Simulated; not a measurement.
## Knight shifts in AgPt3

Wanted: spin susceptibility and spin part of the Knight shift of AgPt3, from the response to a Zeeman field.

Main program and level: unnamed code; DFT, PBE, plane-wave PAW, default files (PAW set soft_2), collinear spin, scalar-relativistic.

The database entry behind the starting cell is an old determination (1943), so it need not match the best structure at ambient conditions.

**1. The structure**

The structure is cubic, space group Pm-3m (No. 221). The conventional cell has a = 3.900 Å, b = 3.900 Å, c = 3.900 Å, α = 90.00°, β = 90.00°, γ = 90.00°. Nearest to Pt lie 8 Pt at 2.76 Å and 4 Ag at 2.76 Å. Nearest to Ag lie 12 Pt at 2.76 Å. Farther neighbours are not listed.

The cell is an entry of the Crystallography Open Database; it need not be the form that is stable at ambient conditions.

**2. Applying a field to the spins**

A field acting on the spins alone polarises the electrons at the Fermi level, and through exchange the cores. The spin density that this leaves at a nucleus gives the contact field (2μ₀/3) μB ρ_s, and its ratio to B is the isotropic contact shift K; the spin-dipolar anisotropy is not included. The field, 200 T, is far above laboratory fields so that the moment stands clear of numerical noise; it splits the spins by 23 meV, against a smearing of 50 meV. The net moment comes from states near the Fermi level, so the mesh must be dense.

input.yaml

```yaml
crystal:
  lattice:
    - [3.9, 0.0, 0.0]
    - [0.0, 3.9, 0.0]
    - [0.0, 0.0, 3.9]
  atoms:
    - { symbol: Pt, position: [0.5, 0.5, 0.0] }
    - { symbol: Pt, position: [0.5, 0.0, 0.5] }
    - { symbol: Pt, position: [0.0, 0.5, 0.5] }
    - { symbol: Ag, position: [0.0, 0.0, 0.0] }
kpoints:
  mp_grid: { grid: [11, 11, 11] }
scf:
  lower_state_search: "off"
  occupations: { method: fermi_dirac, width: 0.05 }
  convergence: { dr2_threshold: 1.0e-10 }
hamiltonian:
  xc: pbe
output:
  efg: { contact_densities: true }
  forces: false
  dos: { de: 0.02 }
  write_density: true
  write_potential: true
  elf: true
  volumetric_format: npy
magnetization:
  spin_polarized: true
  magnetic_field: 200
```

Command:

```console
dft run input.yaml --threads 4 --pin off --max-ram 8192MiB --backend cpu --events-out ev --progress --plain --runs-dir out
```

Numbers of over 12 decimals in the logs are rounded to 6 here.

The log of the run:

```text
[a pick of lines, long numbers rounded; other set-up, energy and force rows are left out]
Functional definition: PBE
Basis set: ecut = 420 eV, 1189 PW (Γ)
Symmetry: 48 space group operations
k-points: 56 of 1331
SCF iter   1: F=—  HF=-45161.087990 eV  |F-HF|=—  |Δ(HF+E_count)|=         —  Δρ=5.24e-2 (↑5.17e-2 ↓5.24e-2)  dr2=7.26e0  dr2_m=1.15e-4  M=0.032 μB ∫|m|=0.032 μB  β_m=1.00  ethr=3.10e-3  ⟨swp⟩=5.7  Hψ=15926  notcnv=0  defer=8
preconditioner: auto → Kerker (q_TF=auto, 2.824 Å⁻¹)  [metal: Δε(μ)=0.016 eV  Ē_g=9.791 eV  σ=0.050 eV  W_gap=0.08  n_scr=26 (ndim 8)  ℏωp=30.9 eV  f_vac=0.000  D(μ)=2.75/eV (n_scr^D=26)]
SCF iter   2: F=—  HF=-45159.924434 eV  |F-HF|=—  |Δ(HF+E_count)|=    1.16e0  Δρ=3.24e-2 (↑3.22e-2 ↓3.24e-2)  dr2=2.74e0  dr2_m=1.39e-5  M=0.042 μB ∫|m|=0.042 μB  β_m=1.00  ethr=3.10e-3  ⟨swp⟩=2.0  Hψ=6513  notcnv=0  defer=172
SCF iter   3: F=—  HF=-45157.093432 eV  |F-HF|=—  |Δ(HF+E_count)|=    2.83e0  Δρ=5.34e-2 (↑4.64e-2 ↓5.34e-2)  dr2=2.92e-1  dr2_m=1.26e0  M=3.447 μB ∫|m|=3.447 μB  ethr=3.10e-3  ⟨swp⟩=2.1  Hψ=7443  notcnv=0  defer=172
SCF iter   4: F=—  HF=-45158.936622 eV  |F-HF|=—  |Δ(HF+E_count)|=         —  Δρ=3.50e-2 (↑3.50e-2 ↓3.21e-2)  dr2=1.46e-1  dr2_m=5.64e-1  M=0.994 μB ∫|m|=1.039 μB  β_m=0.30  ethr=4.00e-4  ⟨swp⟩=2.3  Hψ=6424  notcnv=0  defer=162
SCF iter   5: F=—  HF=-45159.054556 eV  |F-HF|=—  |Δ(HF+E_count)|=   1.18e-1  Δρ=2.67e-2 (↑2.67e-2 ↓2.51e-2)  dr2=6.07e-2  dr2_m=3.42e-1  M=0.830 μB ∫|m|=0.873 μB  β_m=0.30  ethr=2.01e-4  ⟨swp⟩=2.0  Hψ=5306  notcnv=0  defer=162
SCF iter   6: F=—  HF=-45159.131243 eV  |F-HF|=—  |Δ(HF+E_count)|=   7.67e-2  Δρ=2.00e-2 (↑2.00e-2 ↓1.97e-2)  dr2=1.26e-2  dr2_m=2.10e-1  M=0.700 μB ∫|m|=0.742 μB  β_m=0.30  ethr=8.32e-5  ⟨swp⟩=2.2  Hψ=7631  notcnv=0  defer=162
SCF iter   7: F=—  HF=-45159.173111 eV  |F-HF|=—  |Δ(HF+E_count)|=   4.19e-2  Δρ=1.55e-2 (↑1.54e-2 ↓1.55e-2)  dr2=8.01e-4  dr2_m=1.30e-1  M=0.595 μB ∫|m|=0.635 μB  β_m=0.30  ethr=1.73e-5  ⟨swp⟩=2.3  Hψ=8028  notcnv=0  defer=162
SCF iter   8: F=—  HF=-45159.199515 eV  |F-HF|=—  |Δ(HF+E_count)|=   2.64e-2  Δρ=1.23e-2 (↑1.23e-2 ↓1.23e-2)  dr2=3.68e-4  dr2_m=8.17e-2  M=0.509 μB ∫|m|=0.545 μB  β_m=0.30  ethr=1.10e-6  ⟨swp⟩=2.1  Hψ=7929  notcnv=0  defer=162
SCF iter   9: F=—  HF=-45159.216129 eV  |F-HF|=—  |Δ(HF+E_count)|=   1.66e-2  Δρ=9.81e-3 (↑9.81e-3 ↓9.79e-3)  dr2=3.19e-4  dr2_m=5.22e-2  M=0.439 μB ∫|m|=0.472 μB  β_m=0.55  ethr=5.04e-7  ⟨swp⟩=2.1  Hψ=8260  notcnv=0  defer=162
SCF iter  10: F=—  HF=-45159.245578 eV  |F-HF|=—  |Δ(HF+E_count)|=   2.94e-2  Δρ=2.26e-3 (↑2.26e-3 ↓2.11e-3)  dr2=1.16e-4  dr2_m=2.58e-3  M=0.182 μB ∫|m|=0.196 μB  β_m=0.82  ethr=4.37e-7  ⟨swp⟩=2.3  Hψ=9087  notcnv=0  defer=162
SCF iter  11: F=—  HF=-45159.247503 eV  |F-HF|=—  |Δ(HF+E_count)|=   1.92e-3  Δρ=3.71e-4 (↑3.05e-4 ↓3.71e-4)  dr2=8.21e-6  dr2_m=6.01e-5  M=0.096 μB ∫|m|=0.098 μB  β_m=0.91  ethr=1.59e-7  ⟨swp⟩=2.1  Hψ=9177  notcnv=0  defer=159
SCF iter  12: F=—  HF=-45159.247567 eV  |F-HF|=—  |Δ(HF+E_count)|=   6.41e-5  Δρ=4.19e-5 (↑4.19e-5 ↓3.73e-5)  dr2=2.88e-6  dr2_m=2.85e-7  M=0.081 μB ∫|m|=0.082 μB  β_m=0.88  ethr=1.12e-8  ⟨swp⟩=2.1  Hψ=9040  notcnv=0  defer=155
SCF iter  13: F=—  HF=-45159.247568 eV  |F-HF|=—  |Δ(HF+E_count)|=   9.38e-7  Δρ=1.74e-5 (↑1.31e-5 ↓1.74e-5)  dr2=2.62e-7  dr2_m=5.04e-8  M=0.082 μB ∫|m|=0.082 μB  β_m=0.85  ethr=3.95e-9  ⟨swp⟩=2.0  Hψ=8358  notcnv=0  defer=155
SCF iter  14: F=—  HF=-45159.247568 eV  |F-HF|=—  |Δ(HF+E_count)|=  6.98e-10  Δρ=4.40e-6 (↑4.23e-6 ↓4.40e-6)  dr2=5.08e-8  dr2_m=3.04e-9  M=0.082 μB ∫|m|=0.082 μB  β_m=0.86  ethr=3.58e-10  ⟨swp⟩=2.0  Hψ=8289  notcnv=0  defer=155
SCF iter  15: F=—  HF=-45159.247568 eV  |F-HF|=—  |Δ(HF+E_count)|=   5.06e-9  Δρ=1.65e-6 (↑1.32e-6 ↓1.65e-6)  dr2=8.65e-9  dr2_m=3.56e-10  M=0.082 μB ∫|m|=0.082 μB  β_m=0.93  ethr=6.95e-11  ⟨swp⟩=2.2  Hψ=7627  notcnv=0  defer=155
SCF iter  16: F=—  HF=-45159.247568 eV  |F-HF|=—  |Δ(HF+E_count)|=   1.66e-9  Δρ=3.33e-7 (↑3.33e-7 ↓2.71e-7)  dr2=3.63e-10  dr2_m=7.76e-12  M=0.082 μB ∫|m|=0.082 μB  β_m=0.97  ethr=1.19e-11  ⟨swp⟩=2.1  Hψ=6470  notcnv=0  defer=155
SCF iter  17: F=-45159.247568 eV  HF=-45159.247568 eV  |F-HF|=7.28e-12  |Δ(HF+E_count)|=  1.02e-10  Δρ=6.44e-8 (↑4.97e-8 ↓6.44e-8)  dr2=9.01e-12  dr2_m=2.89e-13  M=0.082 μB ∫|m|=0.082 μB  ethr=1.00e-12  ⟨swp⟩=7.5  Hψ=13449  notcnv=0
SCF converged after 17 iterations
Magnetization: 0.0819 μB (36.5409 up, 36.4591 down)
Absolute magnetization: 0.0820 μB (∫|ρ↑−ρ↓|, with the PAW one-centre terms)
Per-site moments (μB) at R_I (Å): [(0.024668, 1.137558), (0.024668, 1.137558), (0.024668, 1.137558), (0.00419455, 1.137558)]
Free energy (F): -45159.247568 eV
Fermi energy:    22.903786 eV
--- PAW observables at the nuclei: V_zz in 10²¹ V/m², potentials from the cell's mean, atoms counted from 1 ---
  atom   1  Pt V_zz =    +1.006825   η = 0.0000   by run symmetry: allowed
            electrostatic potential = -16128.078892 V   contact ρ = 12084479.546751 e/Å³   contact ρ_s (e/Å³): all electrons +0.127255, valence +0.221515
  atom   2  Pt V_zz =    +1.006825   η = 0.0000   by run symmetry: allowed
            electrostatic potential = -16128.078892 V   contact ρ = 12084479.546751 e/Å³   contact ρ_s (e/Å³): all electrons +0.127255, valence +0.221515
  atom   3  Pt V_zz =    +1.006825   η = 0.0000   by run symmetry: allowed
            electrostatic potential = -16128.078892 V   contact ρ = 12084479.546751 e/Å³   contact ρ_s (e/Å³): all electrons +0.127255, valence +0.221515
  atom   4  Ag V_zz =    +0.000000   η = 0.0000   by run symmetry: forbidden
            electrostatic potential = -7492.086982 V   contact ρ = 948412.867332 e/Å³   contact ρ_s (e/Å³): all electrons +0.017668, valence +0.029912
--- Band table (eV; the first three rows and the last of 112) ---
  k-point 0 ↑: bands = ["-75.4070", "-75.3706", "-75.3706", "-69.0301", "-32.5241", "-32.5241", "-32.5241", "-29.8244", "-29.8244", "-29.8244", "-29.5730", "-29.5730", "-29.5730", "-29.4795", "-29.4795", "-29.4795", "13.0522", "15.7738", "15.7738", "15.9405", "16.2011", "16.2011", "16.2011", "18.7449", "18.7449", "18.7449", "20.4248", "20.4248", "22.2266", "22.2266", "22.2266", "22.3802", "22.3802", "23.1426", "23.6046", "23.6046", "23.6046", "24.8017", "24.8017", "24.8017", "31.5936", "31.5936", "33.1140", "34.3026"]
  k-point 1 ↑: bands = ["-75.4063", "-75.3712", "-75.3706", "-69.0301", "-32.5239", "-32.5239", "-32.5238", "-29.8209", "-29.8209", "-29.8183", "-29.5741", "-29.5741", "-29.5733", "-29.4869", "-29.4823", "-29.4823", "13.1618", "15.8254", "15.8474", "16.0120", "16.2432", "16.2656", "16.2656", "18.6845", "18.7916", "18.7916", "20.3509", "20.4439", "21.9340", "21.9340", "22.2199", "22.2622", "22.3501", "23.0448", "23.1543", "23.1543", "23.6049", "24.2565", "25.4853", "25.4853", "31.4827", "31.8219", "33.2884", "34.3356"]
  k-point 2 ↑: bands = ["-75.4044", "-75.3731", "-75.3706", "-69.0301", "-32.5233", "-32.5233", "-32.5232", "-29.8111", "-29.8111", "-29.8005", "-29.5773", "-29.5773", "-29.5741", "-29.5083", "-29.4900", "-29.4900", "13.4843", "15.9598", "16.0570", "16.2239", "16.3671", "16.4579", "16.4579", "18.5114", "18.9245", "18.9245", "20.1378", "20.4995", "21.2119", "21.2119", "21.9234", "22.2027", "22.2495", "22.5752", "22.5752", "22.7812", "23.0575", "23.6056", "26.6479", "26.6479", "31.2030", "31.6011", "34.0857", "34.0857"]
  k-point 55 ↓: bands = ["-75.3462", "-75.3455", "-75.3455", "-69.0032", "-32.5007", "-32.5007", "-32.5004", "-29.9312", "-29.6956", "-29.6945", "-29.6945", "-29.5074", "-29.5074", "-29.4193", "-29.4193", "-29.4186", "15.6013", "15.6477", "15.6477", "16.2097", "18.2266", "18.2266", "18.6208", "18.7026", "18.7026", "19.1611", "19.1611", "19.2398", "21.3795", "21.6672", "21.6672", "22.0875", "22.0875", "22.1506", "22.5619", "22.5619", "23.1417", "23.2021", "23.6448", "23.6448", "28.5170", "28.5170", "28.8729", "30.3224"]
```

Run time: 8.7 s. Hardware: 4 threads of Arm Neoverse V1, shared host; peak memory 0.57 GiB.

The moment is 0.0819 μB a cell, a spin susceptibility of 57.2 × 10⁻⁶ emu per mole of atoms. With 7.769 T for 1 e/Å³:

```
site  nucleus  contact shift (ppm)  from valence states  rest (mostly cores)
  Pt    195Pt                 4940                 8610                -3660
  Ag    109Ag                  686                 1160                 -476
```

The split depends on the files: semicore shells that they treat as valence count in the first part.

Spin density in the ac plane at fractional y = 0.000, with atoms of Pt and Ag within 0.2 Å of it.

Values in units of 1e-3 e/Å³, 14 rows by 14 columns, each cell a mean:
```
3.6 2.8 1.1 0.2 0.0 0.0 0.0 0.0 0.0 0.0 0.0 0.4 1.6 3.1
1.6 1.5 0.7 0.1 0.0 0.1 0.1 0.2 0.1 0.0 0.0 0.2 1.0 1.6
0.4 0.3 0.1 0.0 0.1 0.3 0.7 0.9 0.6 0.2 0.0 0.0 0.2 0.4
0.0 0.0 0.0 0.1 0.2 0.9 2.3 3.2 1.9 0.6 0.2 0.0 0.0 0.0
0.0 0.0 0.1 0.3 0.8 1.7 4.1 6.4 3.3 1.3 0.6 0.2 0.0 0.0
0.0 0.0 0.2 0.9 2.4 3.4 4.8 7.5 4.1 3.3 1.9 0.6 0.1 0.0
0.0 0.0 0.3 1.3 4.2 6.9 7.9 9.6 7.5 6.4 3.2 0.9 0.2 0.0
0.0 0.0 0.3 1.0 3.0 4.3 5.5 7.9 4.8 4.1 2.3 0.7 0.1 0.0
0.0 0.0 0.1 0.5 1.2 2.0 4.3 6.9 3.4 1.7 0.9 0.3 0.1 0.0
0.0 0.0 0.0 0.1 0.3 1.2 3.0 4.2 2.4 0.8 0.2 0.1 0.0 0.0
0.2 0.2 0.1 0.0 0.1 0.5 1.0 1.3 0.9 0.3 0.1 0.0 0.1 0.2
1.0 1.0 0.5 0.1 0.0 0.1 0.3 0.3 0.2 0.1 0.0 0.1 0.7 1.1
3.1 2.5 1.0 0.2 0.0 0.0 0.0 0.0 0.0 0.0 0.0 0.3 1.5 2.8
4.5 3.1 1.0 0.2 0.0 0.0 0.0 0.0 0.0 0.0 0.0 0.4 1.6 3.6
```
Columns run along a (3.9 Å), rows up along c (3.9 Å). Atoms in or near the plane, at fractional coordinates: Pt at (0.50, 0.50), Ag at (0.00, 0.00).

**3. Is the response linear?**

The shift is a ratio that holds only while the moment grows in step with the field, so the field is doubled.

Edit input.yaml of step 2 so:

```diff
@@ -21,9 +21,4 @@
   forces: false
-  dos: { de: 0.02 }
-  write_density: true
-  write_potential: true
-  elf: true
-  volumetric_format: npy
 magnetization:
   spin_polarized: true
-  magnetic_field: 200
+  magnetic_field: 400
```

The log of the run:

```text
[a pick of lines, long numbers rounded; other set-up, energy and force rows are left out]
[...]
Basis set: ecut = 420 eV, 1189 PW (Γ)
[... 1 set-up line as in the run before ...]
k-points: 56 of 1331
[...]
SCF converged after 17 iterations
Magnetization: 0.1593 μB (36.5796 up, 36.4204 down)
Absolute magnetization: 0.1595 μB (∫|ρ↑−ρ↓|, with the PAW one-centre terms)
Per-site moments (μB) at R_I (Å): [(0.047934, 1.137558), (0.047934, 1.137558), (0.047934, 1.137558), (0.00825669, 1.137558)]
Free energy (F): -45159.248970 eV
Fermi energy:    22.901875 eV
[...]
atom   1  Pt V_zz =    +0.996398   η = 0.0000   by run symmetry: allowed
[...]
atom   2  Pt V_zz =    +0.996398   η = 0.0000   by run symmetry: allowed
[...]
atom   3  Pt V_zz =    +0.996398   η = 0.0000   by run symmetry: allowed
[...]
atom   4  Ag V_zz =    -0.000000   η = 0.0000   by run symmetry: forbidden
[...]
```

The job ended after 7.3 s (4 threads; peak memory 0.55 GiB).

The moment goes from 0.0819 to 0.159 μB, a factor of 1.95, and the shift of Pt from 4940 to 4920 ppm. The response is not linear at these fields, so the values depend on the field used.

**4. Other settings**

Each row names what differs in the settings from the first run, the PAW files staying the same unless named (PBE, default files (PAW set soft_2), mesh 11×11×11, fermi dirac smearing of 0.05 eV, cutoff 420 eV, 200 T). Shifts in ppm; times on 4 threads of Arm Neoverse V1, shared host.

```csv
run,time,χ_s (10⁻⁶ emu/mol),Pt,Ag
first run,8.7 s,57.2,4940,686
2000 T,7.5 s,42.7,2820,435
fermi dirac 0.1 eV,8.6 s,43.5,2760,383
mesh 6×6×6,3.6 s,61.0,5220,-1160
```

**5. Outcome**

```json
{
 "195Pt contact shift": "4940 ppm",
 "109Ag contact shift": "686 ppm",
 "spin susceptibility": "57.2 × 10⁻⁶ emu per mole of atoms"
}
```

**Reading.** The spin part of the Knight shift is 4940 ppm on Pt and 686 ppm on Ag in the first run. For its size, with shifts under 60 ppm counted as 60, Ag moves most with the settings. Widening the smearing to 0.1 eV changes the shift of Ag by -303 ppm. No row of the table has a finer mesh on this cell, so the value may still hold a sampling error; the coarser mesh 6×6×6 differs by -1851 ppm on Ag. Over the rows of this table on the first cell the shift spans 2760 to 5220 ppm on Pt and -1160 to 686 ppm on Ag. On Ag the runs differ even in sign. On Pt the cores give a negative part that offsets part of the valence part, as is usual where d states carry the induced moment. 1 further run of this session (failed, refused or on trial settings) is not shown. The orbital shift is left out; on d- and f-block metals such as Pt and Ag it can be large. Spin-orbit coupling is missing.

[Logs are printed without paths, hosts, clocks, repeated set-up lines and the standing remarks that a program may print on its own settings, such as how far it seeks lower states.]

[Hosts, paths, dates, database ids (printed as entryN), source tags and the programs' standing remarks are cut or masked in the printed files.]
